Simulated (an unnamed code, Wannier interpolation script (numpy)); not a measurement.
# LiAu: Hall response under strain

How sensitive is the Hall response of LiAu to the lattice?

Calculated with the unnamed code; PBEsol, plane waves, spinors with spin–orbit coupling; Wannier interpolation.

**1. The structure**

Symmetry: Pm-3m, No. 221, cubic system. Conventional cell: a = 3.084 Å, b = 3.084 Å, c = 3.084 Å, α = 90.00°, β = 90.00°, γ = 90.00°. Li has 8 Au at 2.67 Å nearest. Au has 8 Li at 2.67 Å nearest. Farther neighbours are not listed.

As a file:

```cif
data_structure
_symmetry_space_group_name_H-M 'P 1'
_symmetry_Int_Tables_number 1
_cell_length_a 3.0839
_cell_length_b 3.0839
_cell_length_c 3.0839
_cell_angle_alpha 90.000
_cell_angle_beta 90.000
_cell_angle_gamma 90.000
_cell_volume 29.33
loop_
_atom_site_label
_atom_site_type_symbol
_atom_site_fract_x
_atom_site_fract_y
_atom_site_fract_z
_atom_site_occupancy
Li1 Li 0.00000 0.00000 0.00000 1
Au2 Au 0.50000 0.50000 0.50000 1
```

The cell is taken from the Materials Project. The cell comes from a database of computed structures and need not be a phase that has been made.

**2. SCF on spinors, the unnamed code**

A spin Hall current needs spin–orbit coupling here, so the states are spinors from the start. The run fixes the density and the energy scale for the windows of the Wannier step. A path through the zone is solved too, as a test for the model.

Contents of input.yaml:

```yaml
crystal:
  lattice:
    - [3.08394824, 0.0, 0.0]
    - [0.0, 3.08394824, 0.0]
    - [0.0, 0.0, 3.08394824]
  atoms:
    - { symbol: Li, position: [0.0, 0.0, 0.0] }
    - { symbol: Au, position: [0.5, 0.5, 0.5] }
kpoints:
  mp_grid: { grid: [7, 7, 7] }
  band_path:
    path:
      - [0.0, 0.0, 0.0]
      - [0.0, 0.5, 0.0]
      - [0.5, 0.5, 0.0]
      - [0.0, 0.0, 0.0]
      - [0.5, 0.5, 0.5]
      - [0.0, 0.5, 0.0]
    npoints: 15
scf:
  occupations: { method: fermi_dirac, width: 0.05 }
  n_extra_bands: 16
  max_iter: 120
hamiltonian:
  xc: pbesol
magnetization:
  noncollinear: true
  spin_orbit: true
output:
  write_bands: true
  eigenvalues: true
checkpoint:
  write: ck
```

On the command line:

```sh
dft run input.yaml --threads 4 --pin off --max-ram 9216MiB --backend cpu --events-out ev --progress --plain --runs-dir out
```

Numbers of over 12 decimals in the logs are rounded to 6 here.

The program printed:

```text
scf.n_extra_bands = 16 over 22 filled bands (N_el = 22.0): the run solves 38 bands
Engine: dft, x86_64-unknown-linux-gnu
Pseudopotentials: kind: paw_fr
Pseudopotential: Li, paw_fr, valence charge 3, recommended cutoff 420 eV (normal), Li.paw#standard-fr
Pseudopotential: Au, paw_fr, valence charge 19, recommended cutoff 420 eV (normal), Au.paw#standard-fr
Functional definition: PBEsol
[...]
k-point 0: bands = [... 18 lower, 9.6347, 9.6347, 10.4449, 10.4449, 19.0946, 19.0946, 20.2150, 20.2150, ... 12 higher]
  k-point 1: bands = [... 18 lower, 9.5815, 9.5815, 10.3200, 10.3200, 18.1993, 18.1993, 20.1463, 20.1463, ... 12 higher]
  k-point 2: bands = [... 18 lower, 9.3843, 9.3843, 10.1672, 10.1672, 15.5518, 15.5518, 21.5774, 21.5774, ... 12 higher]
  k-point 19: bands = [... 18 lower, 10.5016, 10.5016, 14.5431, 14.5431, 16.7685, 16.7685, 17.7201, 17.7201, ... 12 higher]
[key lines of the parts left out:]
SCF converged after 8 iterations
Magnetization: |M| = 0.0000 μB,  M = (+0.0000, +0.0000, +0.0000) μB
Free energy (F): -13247.812794 eV
Fermi energy:    13.073514 eV
```

The job ended after 4.5 s (4 threads of Intel Xeon Platinum 8488C (Sapphire Rapids), shared host; peak memory 0.44 GiB).

This step gave:

| Property | Result |
| --- | --- |
| Fermi energy | 13.07 eV |

The run, held to time reversal, converged; its Fermi energy lies at 13.07 eV on this program's zero.

**3. The Wannier set**

Hall sums need up to millions of k-points, far too many to solve directly. Wannier functions carry the Hamiltonian from a coarse mesh to any point. States in the frozen window are kept exactly on the mesh, and the wide outer window gives the s and p orbitals states to project on.

Trial orbitals: Li 2s, Li 2p, Au 6s, Au 6p and Au 5d (26 spinor functions). The windows are counted from the Fermi energy of the run before: outer to 41.5 eV above it, frozen to 3.0 eV.

input.yaml, the sections that differ from step 2:

```yaml
kpoints:
  mp_grid: { grid: [7, 7, 7] }
checkpoint:
  read: ck
output:
  wannier:
    kmesh: [5, 5, 5]
    projections:
      - { species: Li, l: s, shell: 2 }
      - { species: Li, l: p, shell: 2 }
      - { species: Au, l: s, shell: 6 }
      - { species: Au, l: p, shell: 6 }
      - { species: Au, l: d, shell: 5 }
    seedname: w
    disentanglement: { window: [5.08, 54.6], frozen_window: [5.08, 16.07] }
# crystal, scf, hamiltonian, magnetization: as in step 2
```

The program printed:

```text
Li: the file doesn't list 2p, so it is added from the neutral free atom; the dataset's partial waves leave at most 2.1e-5 of an orbital's norm unspanned inside its sphere
Au: the file doesn't list 6p, so it is added from the neutral free atom; the dataset's partial waves leave at most 1.8e-2 of an orbital's norm unspanned inside its sphere
[...]
Crystal: 2 atoms, lattice volume = 29.331 Å³
[...]
k-point 0: bands = [... 18 lower, 9.6347, 9.6347, 10.4449, 10.4449, 19.0946, 19.0946, 20.2150, 20.2150, ... 12 higher]
  k-point 1: bands = [... 18 lower, 9.5815, 9.5815, 10.3200, 10.3200, 18.1993, 18.1993, 20.1463, 20.1463, ... 12 higher]
  k-point 2: bands = [... 18 lower, 9.3843, 9.3843, 10.1672, 10.1672, 15.5518, 15.5518, 21.5774, 21.5774, ... 12 higher]
  k-point 19: bands = [... 18 lower, 10.5016, 10.5016, 14.5431, 14.5431, 16.7685, 16.7685, 17.7201, 17.7201, ... 12 higher]
[key lines of the parts left out:]
SCF converged after 2 iterations
Magnetization: |M| = 0.0000 μB,  M = (+0.0000, +0.0000, +0.0000) μB
Free energy (F): -13247.812794 eV
Fermi energy:    13.073512 eV
```

Elapsed: 8.6 s, on 4 threads; peak memory 0.68 GiB.

The run warns that some states missed the solver's threshold; the test on the path below shows whether that reached the model.

The run wrote the overlaps, projections and energies for the next step.

**4. Interpolation on dense meshes**

The spin Berry curvature peaks sharply where spin–orbit coupling splits states near the Fermi energy, so the sum is repeated on finer meshes, and a temperature smooths the occupation step.

A script picks the subspace from the projections, lowers the spread by a short descent, and takes spin and orbital operators from the orthonormalised projections. Pairs of states closer than 0.02 eV are damped in the spin and orbital sums (the key broadening serves the optics alone). Meshes are rounded to multiples of the Wannier mesh, and the results are averaged over the point group, which imposes its zeros and equalities. The tops of the windows are set anew from the energies on the Wannier mesh. The key l_leaves_out drops the listed p shells from the orbital operator. 

Contents of berry.in:

```
seed = w
model = projections
fermi_energy = 13.07351
temperature = 300
threads = 4
electrons = 12
meshes = 30 30 30  70 70 70  100 100 100
reduce_mesh = true
outer_window = 5.08 53.72
frozen_window = 5.08 16.07
subspace_iterations = 15
spread_steps = 150
start = atomic
l_leaves_out = 2 4  # p shells of the metals
broadening = 0.1
bands_file = bands.tsv
path = 0 0 0  0 0.5 0  0.5 0.5 0  0 0 0  0.5 0.5 0.5  0 0.5 0
check_window = 1.5
```

On the command line:

```sh
python berry.py berry.in
```

The program printed:

```text
Wannier interpolation of Berry-phase quantities

 bands 72, functions 26, k-points 125 (5 5 5), neighbours 6
 states in the outer window: 54 to 60; frozen: 12 to 14
 subspace: Omega_I = 19.3046 A^2 after 15 iterations; least singular value of the projections 4.85e-02; spread descent 47 steps; share on the trial orbitals 0.9838
 total spread 31.7415 A^2
   n      centre (A)                     spread (A^2)
   1    0.0000    0.0000    0.0000     1.4414
   2    0.0000    0.0000    0.0000     1.4414
   3    0.0000    0.0000    0.0000     1.1915
   4    0.0000    0.0000    0.0000     1.1915
   5    0.0000    0.0000    0.0000     1.1915
   6    0.0000    0.0000    0.0000     1.1915
[...]
sums are averaged over 96 operations of the point group (48 with time reversal)
 Fermi level of the model for 12 electrons at 300 K: 12.8117 eV (-262 meV from the typed one)

 bands on the path within 1.5 eV of the Fermi level: miss against the run's own, r.m.s. 52.9 meV, largest 114 meV (256 levels)
 model ready after 14 s

 anomalous Hall conductivity at the Fermi level (S/cm)
   mesh            T = 0: yz          zx          xy    |  T: yz          zx          xy       seconds   points summed
   30   30   30          0.0         0.0         0.0  |         0.0         0.0         0.0      13.8     27000
   70   70   70          0.0         0.0         0.0  |         0.0         0.0         0.0       7.9     15000
  100  100  100          0.0         0.0         0.0  |         0.0         0.0         0.0      19.4     35750
 mesh 30 30 30: spin Hall z:xy x:yz y:zx     552.1     552.1     552.1; orbital    -784.9    -784.9    -784.9; Nernst   0.000   0.000   0.000
 mesh 70 70 70: spin Hall z:xy x:yz y:zx     553.2     553.2     553.2; orbital    -786.7    -786.7    -786.7; Nernst   0.000   0.000   0.000
 mesh 100 100 100: spin Hall z:xy x:yz y:zx     553.1     553.1     553.1; orbital    -787.0    -787.0    -787.0; Nernst   0.000   0.000   0.000
 largest part removed by the averaging on the shifted mesh 30 30 30 (noise of model and mesh): ahc 0, shc 3, ohc 2

 at the Fermi level, T = 300 K: states below 12.000, density of states 0.436 /eV a cell
[...]
plasma energies xx yy zz (eV):    7.198    7.198    7.198
[...]
spin Hall conductivity ((hbar/e) S/cm); rows current, columns field
   x         0.0        0.0        0.0
             0.0        0.0      553.1
             0.0     -553.1        0.0
   y         0.0        0.0     -553.1
             0.0        0.0        0.0
           553.1        0.0        0.0
   z         0.0      553.1        0.0
          -553.1        0.0        0.0
             0.0        0.0        0.0
 orbital (atom-centred) Hall conductivity ((hbar/e) S/cm); rows current, columns field
   x         0.0        0.0        0.0
             0.0        0.0     -787.0
             0.0      787.0        0.0
   y         0.0        0.0      787.0
             0.0        0.0        0.0
          -787.0        0.0        0.0
   z         0.0     -787.0        0.0
           787.0        0.0        0.0
             0.0        0.0        0.0
[...]
done after 55 s
```

Elapsed: 56 s, on 4 threads; peak memory 0.37 GiB; 3.1 min of CPU time.

The model misses the run's bands near the Fermi energy by more than 50 meV r.m.s. or 400 meV, so its sums are not taken as properties.

Read from the output:

```
least singular value of the projections            : 0.04855
miss along the path near the Fermi energy, r.m.s.  : 0.05288 eV
miss along the path near the Fermi energy, largest : 0.1142 eV
```

**5. The state with spin–orbit coupling, the unnamed code**

The cell is changed (volume strain -0.030, counted from the unstrained cell), and the chain is run anew.

The cell differs from the one that the last finished run ended in (a 3.084 → 3.053 Å, b 3.084 → 3.053 Å, c 3.084 → 3.053 Å).

input.yaml, the sections that differ from step 3:

```yaml
crystal:
  lattice:
    - [3.05279512, 0.0, 0.0]
    - [0.0, 3.05279512, 0.0]
    - [0.0, 0.0, 3.05279512]
  atoms:
    - { symbol: Li, position: [0.0, 0.0, 0.0] }
    - { symbol: Au, position: [0.5, 0.5, 0.5] }
kpoints:
  mp_grid: { grid: [7, 7, 7] }
  band_path:
    path:
      - [0.0, 0.0, 0.0]
      - [0.0, 0.5, 0.0]
      - [0.5, 0.5, 0.0]
      - [0.0, 0.0, 0.0]
      - [0.5, 0.5, 0.5]
      - [0.0, 0.5, 0.0]
    npoints: 15
output:
  write_bands: true
  eigenvalues: true
checkpoint:
  write: ck
# scf, hamiltonian, magnetization: as in step 3
```

On the command line:

```sh
dft run input.yaml --threads 4 --pin off --max-ram 9216MiB --backend cpu --events-out ev --progress --plain --runs-dir out
```

The program printed:

```text
[...]
Crystal: 2 atoms, lattice volume = 28.451 Å³
Basis set: ecut = 420 eV, 587 PW (Γ)
Bands: 38, of which v1, the nominal top of the filled ones, is band 22 counted from 1 (21 counted from 0)
Symmetry: 48 space group operations + 48 with time reversal
[...]
k-points: 20 of 343
Projection manifold: j_resolved (fully-relativistic pseudo-atomic orbitals)
[...]
k-point 0: bands = [... 18 lower, 10.1206, 10.1206, 10.9476, 10.9476, 19.6972, 19.6972, 20.8367, 20.8367, ... 12 higher]
  k-point 1: bands = [... 18 lower, 10.0624, 10.0624, 10.8159, 10.8159, 18.8132, 18.8132, 20.7782, 20.7782, ... 12 higher]
  k-point 2: bands = [... 18 lower, 9.8458, 9.8458, 10.6598, 10.6598, 16.1504, 16.1504, 22.2533, 22.2533, ... 12 higher]
  k-point 19: bands = [... 18 lower, 11.0198, 11.0198, 15.1210, 15.1210, 17.3759, 17.3759, 18.3413, 18.3413, ... 12 higher]
[key lines of the parts left out:]
SCF converged after 8 iterations
Magnetization: |M| = 0.0000 μB,  M = (+0.0000, +0.0000, +0.0000) μB
Free energy (F): -13247.821380 eV
Fermi energy:    13.629743 eV
```

Elapsed: 4.4 s, on 4 threads; peak memory 0.44 GiB; 12 s of CPU time.

Numbers from this step:

| Property | Result |
| --- | --- |
| Fermi energy | 13.63 eV |

The run, held to time reversal, converged; its Fermi energy lies at 13.63 eV on this program's zero.

**6. The Wannier set**

The Wannier step is made anew for this run.

Trial orbitals: Li 2s, Li 2p, Au 6s, Au 6p and Au 5d (26 spinor functions). The windows are counted from the Fermi energy of the run before: outer to 42.4 eV above it, frozen to 3.0 eV.

input.yaml, the sections that differ from step 5:

```yaml
kpoints:
  mp_grid: { grid: [7, 7, 7] }
checkpoint:
  read: ck
output:
  wannier:
    kmesh: [5, 5, 5]
    projections:
      - { species: Li, l: s, shell: 2 }
      - { species: Li, l: p, shell: 2 }
      - { species: Au, l: s, shell: 6 }
      - { species: Au, l: p, shell: 6 }
      - { species: Au, l: d, shell: 5 }
    seedname: w
    disentanglement: { window: [5.44, 56.01], frozen_window: [5.44, 16.63] }
# crystal, scf, hamiltonian, magnetization: as in step 5
```

The program printed:

```text
[...]
Crystal: 2 atoms, lattice volume = 28.451 Å³
Basis set: ecut = 420 eV, 587 PW (Γ)
Bands: 38, of which v1, the nominal top of the filled ones, is band 22 counted from 1 (21 counted from 0)
Symmetry: 48 space group operations + 48 with time reversal
[...]
k-points: 20 of 343
Projection manifold: j_resolved (fully-relativistic pseudo-atomic orbitals)
[...]
k-point 0: bands = [... 18 lower, 10.1206, 10.1206, 10.9476, 10.9476, 19.6972, 19.6972, 20.8367, 20.8367, ... 12 higher]
  k-point 1: bands = [... 18 lower, 10.0624, 10.0624, 10.8159, 10.8159, 18.8132, 18.8132, 20.7782, 20.7782, ... 12 higher]
  k-point 2: bands = [... 18 lower, 9.8458, 9.8458, 10.6598, 10.6598, 16.1504, 16.1504, 22.2533, 22.2533, ... 12 higher]
  k-point 19: bands = [... 18 lower, 11.0198, 11.0198, 15.1210, 15.1210, 17.3759, 17.3759, 18.3413, 18.3413, ... 12 higher]
[key lines of the parts left out:]
SCF converged after 2 iterations
Magnetization: |M| = 0.0000 μB,  M = (+0.0000, +0.0000, +0.0000) μB
Free energy (F): -13247.821380 eV
Fermi energy:    13.629740 eV
```

Run time: 7.9 s. Hardware: 4 threads; peak memory 0.7 GiB; 20 s of CPU time.

The run warns that some states missed the solver's threshold; the test on the path below shows whether that reached the model.

The run wrote the overlaps, projections and energies for the next step.

**7. Interpolation on dense meshes**

The script again builds its own model from the overlaps and sums it.

Contents of berry.in:

```
seed = w
model = projections
fermi_energy = 13.62974
temperature = 300
threads = 4
electrons = 12
meshes = 30 30 30  70 70 70  105 105 105
reduce_mesh = true
outer_window = 5.44 54.97
frozen_window = 5.44 16.63
subspace_iterations = 15
spread_steps = 150
start = atomic
broadening = 0.05
bands_file = bands.tsv
path = 0 0 0  0 0.5 0  0.5 0.5 0  0 0 0  0.5 0.5 0.5  0 0.5 0
check_window = 1.5
```

On the command line:

```sh
python berry.py berry.in
```

The program printed:

```text
Wannier interpolation of Berry-phase quantities

 bands 72, functions 26, k-points 125 (5 5 5), neighbours 6
 states in the outer window: 54 to 60; frozen: 12 to 14
 subspace: Omega_I = 19.0973 A^2 after 15 iterations; least singular value of the projections 4.54e-02; spread descent 47 steps; share on the trial orbitals 0.9841
 total spread 31.3510 A^2
   n      centre (A)                     spread (A^2)
   1    0.0000    0.0000    0.0000     1.4189
   2    0.0000    0.0000    0.0000     1.4189
   3    0.0000    0.0000    0.0000     1.1707
   4    0.0000    0.0000    0.0000     1.1707
   5    0.0000    0.0000    0.0000     1.1707
   6    0.0000    0.0000    0.0000     1.1707
[...]
sums are averaged over 96 operations of the point group (48 with time reversal)
 Fermi level of the model for 12 electrons at 300 K: 13.3457 eV (-284 meV from the typed one)

 bands on the path within 1.5 eV of the Fermi level: miss against the run's own, r.m.s. 54.4 meV, largest 118 meV (252 levels)
 model ready after 13 s

 anomalous Hall conductivity at the Fermi level (S/cm)
   mesh            T = 0: yz          zx          xy    |  T: yz          zx          xy       seconds   points summed
   30   30   30          0.0         0.0         0.0  |         0.0         0.0         0.0      14.0     27000
   70   70   70          0.0         0.0         0.0  |         0.0         0.0         0.0       8.8     15000
  105  105  105          0.0         0.0         0.0  |         0.0         0.0         0.0      17.5     35750
 mesh 30 30 30: spin Hall z:xy x:yz y:zx     560.0     560.0     560.0; orbital   -1131.9   -1131.9   -1131.9; Nernst   0.000   0.000   0.000
 mesh 70 70 70: spin Hall z:xy x:yz y:zx     560.9     560.9     560.9; orbital   -1132.2   -1132.2   -1132.2; Nernst   0.000   0.000   0.000
 mesh 105 105 105: spin Hall z:xy x:yz y:zx     560.8     560.8     560.8; orbital   -1132.1   -1132.1   -1132.1; Nernst   0.000   0.000   0.000
 largest part removed by the averaging on the shifted mesh 30 30 30 (noise of model and mesh): ahc 0, shc 3, ohc 1

 at the Fermi level, T = 300 K: states below 12.000, density of states 0.431 /eV a cell
[...]
plasma energies xx yy zz (eV):    7.341    7.341    7.341
[...]
spin Hall conductivity ((hbar/e) S/cm); rows current, columns field
   x         0.0        0.0        0.0
             0.0        0.0      560.8
             0.0     -560.8        0.0
   y         0.0        0.0     -560.8
             0.0        0.0        0.0
           560.8        0.0        0.0
   z         0.0      560.8        0.0
          -560.8        0.0        0.0
             0.0        0.0        0.0
 orbital (atom-centred) Hall conductivity ((hbar/e) S/cm); rows current, columns field
   x         0.0        0.0        0.0
             0.0        0.0    -1132.1
             0.0     1132.1        0.0
   y         0.0        0.0     1132.1
             0.0        0.0        0.0
         -1132.1        0.0        0.0
   z         0.0    -1132.1        0.0
          1132.1        0.0        0.0
             0.0        0.0        0.0
[...]
done after 53 s
```

The job ended after 54 s (4 threads; peak memory 0.36 GiB).

The model misses the run's bands near the Fermi energy by more than 50 meV r.m.s. or 400 meV, so its sums are not taken as properties.

Numbers from this step:

```yaml
least_singular_value_of_the_projections: 0.04536
miss_along_the_path_near_the_fermi_energy_r_m_s: 0.05439 eV
miss_along_the_path_near_the_fermi_energy_largest: 0.1176 eV
```

(Continued in part 2 of 2.)

[Logs and program files are shortened in this print: banners, set-up blocks, solver, clock and traceback lines can be left out without a mark of their own.]

[Logs are printed without paths, hosts, clocks, repeated set-up lines and the standing remarks that a program may print on its own settings, such as how far it seeks lower states.]

[Hosts, paths, dates, database ids (printed as entryN), source tags and the programs' standing remarks are cut or masked in the printed files.]

[Where a cell is said to come from a database of computed structures, the database is the Materials Project.]

[Lattice constants of own cells that a recipe calls measured were typed without a cited source.]
